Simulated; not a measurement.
Consider Ge3N4 (Fd-3m).

It takes space group Fd-3m (No. 227, cubic). The conventional cell has a = 8.309 Å, b = 8.309 Å, c = 8.309 Å, α = 90.00°, β = 90.00°, γ = 90.00°. Ge has 6 N at 2.01 Å nearest. Ge has 4 N at 1.92 Å nearest. Nearest to N lie 4 Ge at 1.92 to 2.01 Å. Farther neighbours and most contacts between anions are not listed.

```
Ge N
1.0
     0.00000    4.15455    4.15455
     4.15455    0.00000    4.15455
     4.15455    4.15455    0.00000
Ge N
6 8
Direct
  0.62500 0.62500 0.62500
  0.12500 0.62500 0.62500
  0.62500 0.62500 0.12500
  0.62500 0.12500 0.62500
  0.00000 0.00000 0.00000
  0.25000 0.25000 0.25000
  0.38320 0.38320 0.38320
  0.39960 0.86680 0.86680
  0.38320 0.38320 0.85040
  0.86680 0.39960 0.86680
  0.85040 0.38320 0.38320
  0.86680 0.86680 0.86680
  0.38320 0.85040 0.38320
  0.86680 0.86680 0.39960
```

The cell and positions come from the Crystallography Open Database and are kept as given unless a step says otherwise. This is not the form that Ge3N4 usually takes at ambient conditions.

Gaps computed with an electronic-structure code without a self-energy: LDA 1.89 eV, PBE 1.89 eV, PBE+SOC 1.89 eV, HSE06 3.20 eV, PBE0 3.90 eV and DDH-PBE0 2.99 eV. The mean ε∞ by PBE perturbation theory is 7.13.

What gap should G0W0 on PBE give (4×4×4 mesh, 786 empty bands, screening to 180 eV, PAW set soft_1 files)?

About 2.94 eV: on its mesh the run moves the gap from 1.89 eV by +1.06 eV. A band edge moves to another state on the way. Among the scalar-relativistic levels given, DDH-PBE0 is nearest (+0.05 eV). One-shot corrections scale roughly with one over ε∞, here 0.14. Bands and cutoff are finite, so the gap is not at the basis limit. The miss can reach some tenths of an eV and take either sign; the mesh is an error of its own. The many-body steps are scalar-relativistic: spin-orbit coupling is not in them.

Wall times in the study that this comes from, which may hold more runs than are used here (Ge3N4, 14 atoms, cutoff 420 eV), all on 1 × NVIDIA H100 80GB HBM3 (shared by up to 6 runs) with 2 threads of AMD EPYC 7R13 (Zen 3), shared host:

| run | level | k-mesh | empty bands | screening cutoff | frequencies | wall time |
| --- | --- | --- | --- | --- | --- | --- |
| SCF and bands | PBE | 6×6×6 | – | – | – | 10 s |
| G0W0 | PBE | 4×4×4 | 786 | 180 eV | contour deformation | 73 s |
| SCF and bands | HSE06 | 4×4×4 | – | – | – | 56 s |
| SCF and bands | PBE, spin-orbit | 6×6×6 | – | – | – | 7.2 s |
| dielectric response | PBE | 4×4×4 | – | – | – | 43 s |
| SCF and bands | PBE0 | 4×4×4 | – | – | – | 59 s |
| SCF and bands | LDA | 6×6×6 | – | – | – | 6.5 s |
| SCF and bands | dielectric-dependent PBE0 | 4×4×4 | – | – | – | 84 s |

[Paths, hosts, dates, memory and timing lines, banners, echoed tables and standing remarks are left out of the program output.]

[Logs are printed without paths, hosts, clocks, repeated set-up lines and the standing remarks that a program may print on its own settings, such as how far it seeks lower states.]

[Runs of the session that timed out or met a known fault of the program may be left out.]

[Cells called generated may have been cut or substituted from an entry of the Crystallography Open Database or the Materials Project.]

[Hosts, paths, dates, database ids (printed as entryN), source tags and the programs' standing remarks are cut or masked in the printed files.]
